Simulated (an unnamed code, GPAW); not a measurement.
## Energy-loss spectra of BaPb2N2 (model structure) at finite momentum

What would EELS show for BaPb2N2 (model structure) at finite q? The cell was made here by substitution or stacking, whether or not such a phase is known. The cell is first relaxed with the unnamed code.

Calculated with GPAW 26.7.0; DFT, revPBE, plane-wave PAW (GPAW data sets), scalar-relativistic, RPA, finite momentum transfer.

Most raw output is cut from this account.

## 1. The structure

The cell holds 5 atoms: 2 Pb, 1 Ba and 2 N. Its edges and angles: a = 3.685 Å, b = 3.685 Å, c = 35.747 Å, α = 90.0°, β = 90.0°, γ = 120.0°. All Sr replaced by Ba in a single layer of SrPb2N2. Vacuum lies along c. The height across the vacuum is the one that the program set for its solve, not the one typed.

## 2. Relaxation

Spectra hang on bond lengths, so the cell is first brought to its minimum.

This step: DFT, revPBE, plane-wave PAW, default files, scalar-relativistic, relaxation (unnamed code).

input.yaml reads:

```yaml
crystal:
  lattice:
    - [3.6849457602, 5.8e-09, 0.0]
    - [-1.8424728851, 3.191256637, 0.0]
    - [0.0, 0.0, 21.80736046]
  atoms:
    - { symbol: Pb, position: [0.0, 0.0, 0.36303825] }
    - { symbol: Pb, position: [0.3333333333, 0.6666666667, 0.63696175] }
    - { symbol: Ba, position: [0.6666666667, 0.3333333333, 0.5] }
    - { symbol: "N", position: [0.0, 0.0, 0.57709812] }
    - { symbol: "N", position: [0.3333333333, 0.6666666667, 0.42290188] }
  periodic: [true, true, false]
kpoints:
  mp_grid: { grid: [7, 7, 1] }
scf:
  occupations: { method: fermi_dirac, width: 0.05 }
hamiltonian:
  xc: revpbe
output:
  forces: true
  stress: true
relax:
  f_tol: 0.02
  max_steps: 50
  cell: {}
```

Launch:

```console
> dft run input.yaml --threads 1 --pin off --max-ram 4096MiB --backend cpu --events-out ev --progress --plain --runs-dir out
```

Wall time 50 s (1 thread of Arm Neoverse V1, shared host); peak memory 0.57 GiB.

With the open boundary the program solves in a cell lengthened to 35.7 Å along the normal; volumes below are of that cell.

Step by step:

```tsv
step	energy less that of the first step (eV)	largest force component (eV/Å)	volume (Å³)
1	0.0000	0.6988	420.37
2	-0.0637	0.5368	429.86
3	-0.0902	0.2290	426.43
4	-0.0938	0.0847	432.07
5	-0.0984	0.0053	429.55
6*	-0.1010	0.0057	429.55
```

Relaxation steps marked * repeat the geometry before them on a plane-wave basis chosen anew for their cell, so energy and pressure can jump there.

The run keeps the 12 symmetry operations that it works with, so distortions that break them were not tested.

```tsv
cell as run	before	after	change
a (Å)	3.685	3.725	+1.1 %
b (Å)	3.685	3.725	+1.1 %
```

The atoms that moved most (Å, along periodic axes as changes of fractional coordinates times the final cell, across vacuum about the mean position):

```tsv
atom	dx	dy	dz	length
N5	0.000	0.000	-0.118	0.118
N4	0.000	0.000	0.118	0.118
Pb2	0.000	0.000	0.075	0.075
Pb1	0.000	0.000	-0.075	0.075
```

Final coordinates:

```
Pb Ba N
1.0
     3.72496    0.00000    0.00000
    -1.86248    3.22591    0.00000
     0.00000    0.00000   35.74710
Pb Ba N
2 1 2
Direct
  0.00000 0.00000 0.21939
  0.33333 0.66667 0.39066
  0.66667 0.33333 0.30502
  0.00000 0.00000 0.35537
  0.33333 0.66667 0.25468
```

The relaxation ends with a largest force component of 0.0057 eV/Å.

## 3. Ground state

First the ground state: is it a metal or has it a gap?

This step: DFT, revPBE, plane-wave PAW (GPAW data sets), scalar-relativistic, ground state (GPAW 26.7.0).

The cell differs from the one that the last finished run ended in (c 35.747 → 21.807 Å).

gs.py reads:

```python
from ase import Atoms
from ase.dft.bandgap import bandgap
from gpaw import GPAW, PW, FermiDirac

atoms = Atoms(['Pb', 'Pb', 'Ba', 'N', 'N'],
              cell=[[3.724959079282, 0.000000005816, 0.000000000000],
                    [-1.862479544677, 3.225909187808, 0.000000000000],
                    [0.000000000000, 0.000000000000, 21.807360460000]],
              scaled_positions=[[1.000000000000, 1.000000000000, 0.359621022400],
                                [0.333333333333, 0.666666666667, 0.640378977600],
                                [0.666666666667, 0.333333333333, 0.500000000000],
                                [1.000000000000, 1.000000000000, 0.582522054400],
                                [0.333333333333, 0.666666666667, 0.417477945600]],
              pbc=[True, True, False])
atoms.calc = GPAW(mode=PW(450), xc='revPBE', kpts={'size': (7, 7, 1), 'gamma': True},
                  occupations=FermiDirac(0.05), maxiter=150, txt='gs.txt')
print('energy (eV)', atoms.get_potential_energy())
print('Fermi level (eV)', atoms.calc.get_fermi_level())
print('valence electrons', atoms.calc.get_number_of_electrons())
print('gap (eV)', bandgap(atoms.calc, output=None)[0])
print('direct gap (eV)', bandgap(atoms.calc, direct=True, output=None)[0])
atoms.calc.write('gs.gpw')
```

Launch:

```console
> OMP_NUM_THREADS=1 python gs.py
```

This step gave:

```
energy                 : -22.66 eV
Fermi energy           : 1.208 eV
gap on the k-mesh      : 1.077 eV
direct gap on the mesh : 1.077 eV
electrons              : 48
```

There is a gap, 1.08 eV on this mesh (points off the mesh can give less).

## 4. Bands for the response

At the fixed density, many empty bands are solved on the mesh of the response, since the spectrum sums over them.

This step: DFT, revPBE, plane-wave PAW (GPAW data sets), scalar-relativistic, bands at fixed density (GPAW 26.7.0).

nscf.py reads:

```python
from ase.dft.bandgap import bandgap
from gpaw import GPAW, FermiDirac

calc = GPAW('gs.gpw').fixed_density(kpts={'size': (14, 14, 1), 'gamma': True}, nbands=79, convergence={'bands': 73},
                                    occupations=FermiDirac(0.001), txt='nscf.txt')
print('gap (eV)', bandgap(calc, output=None)[0])
print('direct gap (eV)', bandgap(calc, direct=True, output=None)[0])
print('top band over the Fermi level (eV)', min(calc.get_eigenvalues(kpt=k)[72] for k in range(len(calc.get_ibz_k_points()))) - calc.get_fermi_level())
calc.write('full.gpw', mode='all')
```

Launch:

```console
> OMP_NUM_THREADS=1 python nscf.py
```

Numbers from this step:

```
gap on the k-mesh : 1.076 eV
```

## 5. Loss at finite momentum

The inverse dielectric function at finite momentum is what electrons and inelastic X-rays measure.

This step: DFT, revPBE, plane-wave PAW (GPAW data sets), scalar-relativistic, RPA, finite momentum transfer (GPAW 26.7.0).

eels.py reads:

```python
import numpy as np
from gpaw.response.df import DielectricFunction

df = DielectricFunction('full.gpw', frequencies={'type': 'nonlinear', 'domega0': 0.03, 'omega2': 8},
                        ecut=50,
                        eta=0.2,
                        nbands=73,
                        truncation='2D',
                        txt='df.txt')
for i, q_c in enumerate([[0.0714285714, 0.0714285714, 0.0000000000], [0.2142857143, 0.2142857143, 0.0000000000], [0.3571428571, 0.3571428571, 0.0000000000], [0.5000000000, 0.5000000000, 0.0000000000]]):
    df.get_eels_spectrum(xc='RPA', q_c=np.array(q_c), filename=f'eels_{i}.csv')
```

Launch:

```console
> OMP_NUM_THREADS=1 python eels.py
```

This step gave:

| Quantity | Value |
| --- | --- |
| centre of weight of the strongest loss peak in the window | 10.07 eV |

The loss function −Im 1/ε(q,E) has structure finer than the step of the table below, so its rows give means over 1 eV, whole bins alone (the curve runs from 0 to 17.5 eV). Peaks (eV: height): q = 0.24 Å⁻¹ 8.3: 0.814, 10.1: 0.922; q = 0.72 Å⁻¹ 11.4: 0.322, 14.1: 0.401; q = 1.20 Å⁻¹ 13.8: 0.269; q = 1.69 Å⁻¹ 9.7: 0.0876, 13.7: 0.173.

The momentum lies along (0.50, 0.87, 0.00); shown as far as the bands summed reach, 17 eV; for a sheet the height is as the program scales it; sum at mesh points, not converged in k. Table of loss function −Im 1/ε(q,E) by energy loss; means over each step:

```tsv
energy loss (eV)	q = 0.24 Å⁻¹	q = 0.72 Å⁻¹	q = 1.20 Å⁻¹	q = 1.69 Å⁻¹
1	0.00592	0.00255	0.00156	8.2e-4
2	0.0312	0.0125	0.00814	0.00413
3	0.0808	0.0421	0.0305	0.0141
4	0.141	0.0707	0.0479	0.0266
5	0.238	0.115	0.0679	0.0398
6	0.271	0.162	0.0853	0.0495
7	0.411	0.192	0.0979	0.0474
8	0.698	0.212	0.0973	0.0391
9	0.758	0.236	0.115	0.0589
10	0.846	0.270	0.137	0.0746
11	0.760	0.302	0.143	0.0780
12	0.586	0.308	0.161	0.0919
13	0.487	0.284	0.200	0.144
14	0.520	0.377	0.243	0.138
15	0.450	0.366	0.202	0.118
16	0.451	0.361	0.230	0.143
```

## 6. Outcome

```
centre of weight of the strongest loss peak in the window (loss at finite momentum, q = 0.24 per Å) : 10.1 eV
```

At q = 0.24 Å⁻¹ the loss function has distinct maxima near 8.3 eV, 10.1 eV and 13.7 eV. Heights and fine structure depend on the k-mesh and the broadening typed. Spin-orbit coupling is left out although heavy atoms are present. The window ends at 17 eV, and stronger loss can lie above it. Excitons are missing, and the revPBE gap shifts the onset of loss. Besides steps told in other documents, this task had 1 step that the program refused or didn't finish; those not told in a step above aren't shown.

[Machine, clock and banner lines and Python warnings are left out of the logs.]

[Logs are printed without paths, hosts, clocks, repeated set-up lines and the standing remarks that a program may print on its own settings, such as how far it seeks lower states.]

[Hosts, paths, dates, database ids (printed as entryN), source tags and the programs' standing remarks are cut or masked in the printed files.]
